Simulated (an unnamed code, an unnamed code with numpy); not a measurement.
# ZnCdSe2: band edges against volume, part 5 of 5

How does the volume move the gap of ZnCdSe2? The cell was relaxed beforehand at this level; its volume lies 6.0 % under that of the starting entry.

unnamed code; DFT PBEsol, scalar-relativistic, plane waves, PAW.

So far, gap on the ground-state mesh (eV): step 2 (tighter thresholds) 0.656; step 8 (effective masses, V/V0 1.03) 0.593; step 11 (curvature at the band edges, V/V0 0.97) 0.721; step 14 (effective masses, V/V0 0.94) 0.786; step 17 (effective masses, V/V0 0.9) 0.875.

### Step 19. Band mesh and path, V/V0 0.85

Input file input.yaml:

```yaml
crystal:
  lattice:
    - [3.8720036295, -2.646e-07, 0.0]
    - [-1.9360015856, 3.353253639, 0.0]
    - [0.0, 0.0, 6.5854912222]
  atoms:
    - { symbol: Zn, position: [0.0, 0.0, 0.0024717183] }
    - { symbol: Cd, position: [0.6666666667, 0.3333333333, 0.4854621075] }
    - { symbol: Se, position: [0.6666666667, 0.3333333333, 0.1093555054] }
    - { symbol: Se, position: [0.0, 0.0, 0.6507106687] }
kpoints:
  mp_grid: { grid: [12, 12, 6] }
  band_path:
    path:
      - [[0.0, 0.0, 0.0], [0.5, 0.0, 0.0], [0.33333333, 0.33333333, 0.0], [0.0, 0.0, 0.0], [0.0, 0.0, 0.5], [0.5, 0.0, 0.5], [0.33333333, 0.33333333, 0.5], [0.0, 0.0, 0.5]]
      - [[0.5, 0.0, 0.5], [0.5, 0.0, 0.0]]
      - [[0.33333333, 0.33333333, 0.5], [0.33333333, 0.33333333, 0.0]]
    npoints: 8
hamiltonian:
  xc: pbesol
scf:
  occupations: { method: gaussian, width: 0.01 }
  n_extra_bands: 10
output:
  eigenvalues: true
  boltztrap: { nscf_kmesh: [12, 12, 6] }
checkpoint:
  read: start.run
  write: ck
  compress: false
  write_wavefunctions: false
  write_every: 100000
```

Command:

```console
$ dft run input.yaml --threads 4 --pin off --max-ram 8192MiB --backend cpu --events-out ev --progress --plain --runs-dir out
```

Numbers of over 12 decimals in the logs are rounded to 6 here.

The program printed:

```text
[...]
Crystal: 4 atoms, lattice volume = 85.505 Å³
Basis set: ecut = 420 eV, 1679 PW (Γ)
Bands: 42, of which v1, the nominal top of the filled ones, is band 32 counted from 1 (31 counted from 0)
Symmetry: 6 space group operations
[...]
k-points: 100 of 864 (time reversal used)
[...]
--- Band table (eV; the first three rows and the last of 100) ---
  k-point 0: bands = [... 28 lower, 8.5980, 9.4199, 9.9513, 9.9513, 10.9300, 12.4782, 15.4018, 15.4045, ... 6 higher]
  k-point 1: bands = [... 28 lower, 8.6478, 8.6478, 9.8824, 9.8824, 11.5556, 12.5640, 15.2343, 15.4459, ... 6 higher]
  k-point 2: bands = [... 28 lower, 8.7670, 8.7670, 9.7257, 9.7257, 12.1186, 12.9490, 15.0147, 15.5518, ... 6 higher]
  k-point 99: bands = [... 28 lower, 5.7619, 6.6563, 7.9509, 8.0097, 13.3942, 13.4024, 14.8075, 15.5855, ... 6 higher]
[key lines of the parts left out:]
SCF converged after 3 iterations
Free energy (F): -22315.224097 eV
Fermi energy:    10.440680 eV
```

It took 14 s on 4 threads of Arm Neoverse V2, shared host; peak memory 0.62 GiB.

The electronic bands at the labelled points (eV, zero at the Fermi level of the run; v1 is the highest filled band, c1 the lowest empty one):

```
    point     v4     v3     v2     v1    c1    c2    c3    c4
        Γ  -1.84  -1.02  -0.49  -0.49  0.49  2.04  4.96  4.96
  halfway  -3.13  -2.71  -1.54  -1.01  2.28  2.93  4.52  5.38
        M  -4.57  -3.39  -2.88  -1.51  2.19  2.98  3.74  5.53
  halfway  -4.60  -3.95  -3.01  -2.32  2.98  3.63  4.07  5.75
        K  -5.15  -3.61  -3.42  -3.02  2.46  4.90  5.15  6.13
  halfway  -3.74  -3.04  -1.73  -1.51  2.84  4.01  4.23  4.47
        Γ  -1.84  -1.02  -0.49  -0.49  0.49  2.04  4.96  4.96
  halfway  -1.74  -1.74  -0.63  -0.63  1.47  2.27  4.66  5.05
        A  -1.60  -1.60  -0.81  -0.81  1.79  2.79  4.56  5.18
  halfway  -3.15  -2.56  -2.38  -1.47  2.48  3.20  4.20  5.23
        L  -3.01  -2.90  -2.72  -2.06  1.76  2.12  3.47  4.45
  halfway  -3.96  -3.14  -2.66  -2.39  2.52  2.64  4.29  5.11
        H  -4.68  -3.78  -2.49  -2.43  2.95  2.96  4.37  5.14
  halfway  -3.13  -2.91  -2.54  -2.04  2.93  3.76  4.21  5.34
        A  -1.60  -1.60  -0.81  -0.81  1.79  2.79  4.56  5.18
jump to L  -3.01  -2.90  -2.72  -2.06  1.76  2.12  3.47  4.45
  halfway  -3.90  -3.23  -2.56  -1.76  1.80  2.52  4.15  4.88
        M  -4.57  -3.39  -2.88  -1.51  2.19  2.98  3.74  5.53
jump to H  -4.68  -3.78  -2.49  -2.43  2.95  2.96  4.37  5.14
  halfway  -5.00  -3.36  -3.01  -2.96  3.12  3.84  3.87  6.10
        K  -5.15  -3.61  -3.42  -3.02  2.46  4.90  5.15  6.13
```

The path shows a direct gap of 0.98 eV (valence top at Γ, conduction bottom at Γ).

### Step 20. Curvature at the band edges, V/V0 0.85

input.yaml, the sections that differ from step 19:

```yaml
kpoints:
  mp_grid: { grid: [12, 12, 6] }
output:
  eigenvalues: true
  eigenstates:
    kpoints:
      - [0.0, 0.0, 0.0]
      - [0.004929988, -0.002464994, 0.0]
      - [0.0, 0.004269495, 0.0]
      - [0.0, 0.0, 0.008384908]
      - [0.003486028, 0.001275975, 0.0]
      - [0.003486028, -0.004762003, 0.0]
      - [0.003486028, -0.001743014, 0.005929025]
      - [0.003486028, -0.001743014, -0.005929025]
      [... 98 more points cut here ...]
# crystal, hamiltonian, scf, checkpoint: as in step 19
```

The program printed:

```text
[...]
Crystal: 4 atoms, lattice volume = 85.505 Å³
Basis set: ecut = 420 eV, 1679 PW (Γ)
Bands: 42, of which v1, the nominal top of the filled ones, is band 32 counted from 1 (31 counted from 0)
Symmetry: 6 space group operations
[...]
k-points: 100 of 864 (time reversal used)
[...]
--- Band table (eV; the first three rows and the last of 100) ---
  k-point 0: bands = [... 28 lower, 8.5980, 9.4199, 9.9513, 9.9513, 10.9300, 12.4782, 15.4018, 15.4045, ... 6 higher]
  k-point 1: bands = [... 28 lower, 8.6478, 8.6478, 9.8824, 9.8824, 11.5556, 12.5640, 15.2343, 15.4459, ... 6 higher]
  k-point 2: bands = [... 28 lower, 8.7670, 8.7670, 9.7257, 9.7257, 12.1186, 12.9490, 15.0147, 15.5518, ... 6 higher]
  k-point 99: bands = [... 28 lower, 5.7619, 6.6563, 7.9509, 8.0097, 13.3942, 13.4024, 14.8075, 15.5855, ... 6 higher]
[key lines of the parts left out:]
SCF converged after 3 iterations
Free energy (F): -22315.224097 eV
Fermi energy:    10.440680 eV
```

Run time: 12 s. Hardware: 4 threads; peak memory 0.62 GiB.

Principal masses from central differences at 0.008 and 0.03 1/Å; none where several bands meet, where no mass tensor could be fitted or where the gap at the point is too small for a parabola. Band extrema:

```
      band  point  k1  k2  k3  valleys in the zone  degeneracy  E - E_VBM (eV)  direct gap there (eV)  m1 (m_e)  m2 (m_e)  m3 (m_e)  DOS mass of one valley (m_e)  conductivity mass (m_e)  non-parabolicity (1/eV)
conduction      Γ   0   0   0                    1           1          0.9786                 0.9786    0.0948    0.0973    0.0973                        0.0965                   0.0964                     0.87
   valence      Γ   0   0   0                    1           2               0                 0.9786         -         -         -                             -                        -                        -
```

At V/V0 = 0.85 the gap is 0.98 eV, from Γ to Γ, against 0.87 eV (Γ to Γ) at 0.9.

### Step 21. The series

This step: DFT PBEsol, scalar-relativistic, plane waves, PAW (unnamed code with numpy post-processing).

Series, by row:

```
V/V0  pressure (GPa)  gap (eV)  VBM  CBM  electron conductivity mass (m_e)  hole conductivity mass (m_e)
1.06           -2.87     0.532    Γ    Γ                            0.0594                          1.12
1.03           -1.55    0.5931    Γ    Γ                            0.0648                          1.09
0.97            1.83    0.7206    Γ    Γ                            0.0756                          1.03
0.94            3.99    0.7864    Γ    Γ                            0.0811                             1
 0.9            7.48    0.8748    Γ    Γ                            0.0882                         0.969
0.85           13.08    0.9786    Γ    Γ                            0.0964                         0.932
```

Gap against pressure:

```
pressure (GPa)  gap (eV)
         -2.87     0.532
         -1.55     0.593
          1.83     0.721
          3.99     0.786
          7.48     0.875
         13.08     0.979
```

### Step 22. Results

```
V/V0, first and last                             : 1.06 and 0.85
pressure (GPa), first and last                   : -2.87 and 13.08
gap (eV), first and last                         : 0.532 and 0.9786
electron conductivity mass (m_e), first and last : 0.0594 and 0.0964
hole conductivity mass (m_e), first and last     : 1.12 and 0.932
```

**Reading.** A parabola through the 4 points from -2.9 to 4.0 GPa with the conduction minimum at Γ gives a gap of 0.66 eV and a slope of 39 meV/GPa at zero pressure. The gap opens with pressure over the whole range. A real crystal may change phase within this range. Semilocal functionals usually give gaps that are too small, and light masses that are too light along with them. Spin–orbit coupling is left out, which can shift and split bands of the heavier elements.

[Launcher and loader lines and one remark on files are left out of these logs.]

[Logs are printed without paths, hosts, clocks, repeated set-up lines and the standing remarks that a program may print on its own settings, such as how far it seeks lower states.]

[Hosts, paths, dates, database ids (printed as entryN), source tags and the programs' standing remarks are cut or masked in the printed files.]
